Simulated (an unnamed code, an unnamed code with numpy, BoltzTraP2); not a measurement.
# BaO: Seebeck coefficient, 900 K against p-type doping, fitted and tested on a withheld row

System: BaO, 2 Ba and 2 O in the cell, space group P6_3/mmc. Cell as run: a = 4.448, b = 4.448, c = 5.460 Å, angles 90.0, 90.0, 120.0°, 4 atoms. From the study “BaO: band edges, effective masses and transport”.

Method: DFT LDA, scalar-relativistic, plane waves, PAW (unnamed code). Settings shared by all rows: cutoff 420 eV. At 300 K and 1e18 cm⁻³ the electrons give a Lorenz number of 2.20e-8 V²/K², against 1.86e-8 for one parabolic band: non-parabolic or further bands raise it, and so does an edge that the interpolation resolves poorly, so the value is rough. The order of the valleys is fragile: by their volume potentials in LDA the K valley drops below the Γ valley at a volume change of about -4.2 %. Semilocal functionals usually give gaps that are too small, and light masses that are too light along with them. Spin–orbit coupling is left out, which can shift and split bands of the heavier elements.

Boltzmann transport in rigid bands with a constant relaxation time, without phonon drag. Mean of the diagonal.

The table, with one value held back:

| p-type doping (cm⁻³) | Seebeck coefficient, 900 K (μV/K) |
| --- | --- |
| 1.000e17 | ? |
| 1.000e18 | 801.7 |
| 3.000e18 | 707.1 |
| 1.000e19 | 603.4 |
| 3.000e19 | 508.9 |
| 1.000e20 | 406.0 |
| 3.000e20 | 313.5 |
| 1.000e21 | 216.8 |

Q: Fit the rows given and predict the Seebeck coefficient, 900 K at p-type doping = 1.000e17 cm⁻³.

**Law.** For a non-degenerate semiconductor the Seebeck coefficient moves by (k/e) ln 10 = 198 μV/K for each decade of carriers, a straight line in log10 n. Only rows with |S| over 200 μV/K (a picked bound, near the onset of degeneracy) and past any maximum of |S| are used. In symbols, S = c0 + c1 log10 n, with Seebeck coefficient, 900 K in μV/K.

**Fit.** Least squares on 7 rows: the means are 19.4901 for log10 n and 508.2 for the value; the sums about the means are Sxx = 7.00091 and Sxy = -1369.76. So c1 = Sxy/Sxx = -195.655 and c0 = 508.2 − c1 × 19.4901 = 4321.54.

| p-type doping (cm⁻³) | log10 n | computed | fit | computed − fit |
| --- | --- | --- | --- | --- |
| 1.000e18 | 18 | 801.7 | 799.75 | 1.95 |
| 3.000e18 | 18.477 | 707.1 | 706.42 | 0.68 |
| 1.000e19 | 19 | 603.4 | 604.09 | -0.69 |
| 3.000e19 | 19.477 | 508.9 | 510.77 | -1.87 |
| 1.000e20 | 20 | 406.0 | 408.44 | -2.44 |
| 3.000e20 | 20.477 | 313.5 | 315.11 | -1.61 |
| 1.000e21 | 21 | 216.8 | 212.78 | 4.02 |

The slope is -196 μV/K a decade, 99 % of the non-degenerate 198.

**Prediction.** At p-type doping = 1.000e17 cm⁻³, log10 n = 17, so the law predicts 995.40 μV/K. The computed value is 999.9 μV/K, 4.50 above the prediction (0.5 % of it). The row lies beyond the fitted rows, so this is an extrapolation. The miss is 2.1 times the rms residual of the fit, 2.17.

Measured cost of this study's runs, whether or not they are used above (unnamed code, LDA, BaO, 4 atoms, cutoff 420 eV), all on 2 threads of Arm Neoverse V2, shared host:

| run | k-mesh | dense mesh | runs | wall time |
| --- | --- | --- | --- | --- |
| SCF | 6×6×4 | – | 1 | 2.4 s |
| cell relaxation | 9×9×4 | – | 1 | 56 s |
| SCF | 9×9×4 | – | 1 | 1.8 s |
| cell relaxation | 9×9×6 | – | 2 | 5.7 to 9.6 s each |
| SCF, dense-mesh levels and bands, from a saved state | 9×9×6 | 18×18×12 | 1 | 13 s |
| SCF and states at listed k-points, from a saved state | 9×9×6 | – | 1 | 10 s |

[Hosts, paths, dates, database ids (printed as entryN), source tags and the programs' standing remarks are cut or masked in the printed files.]
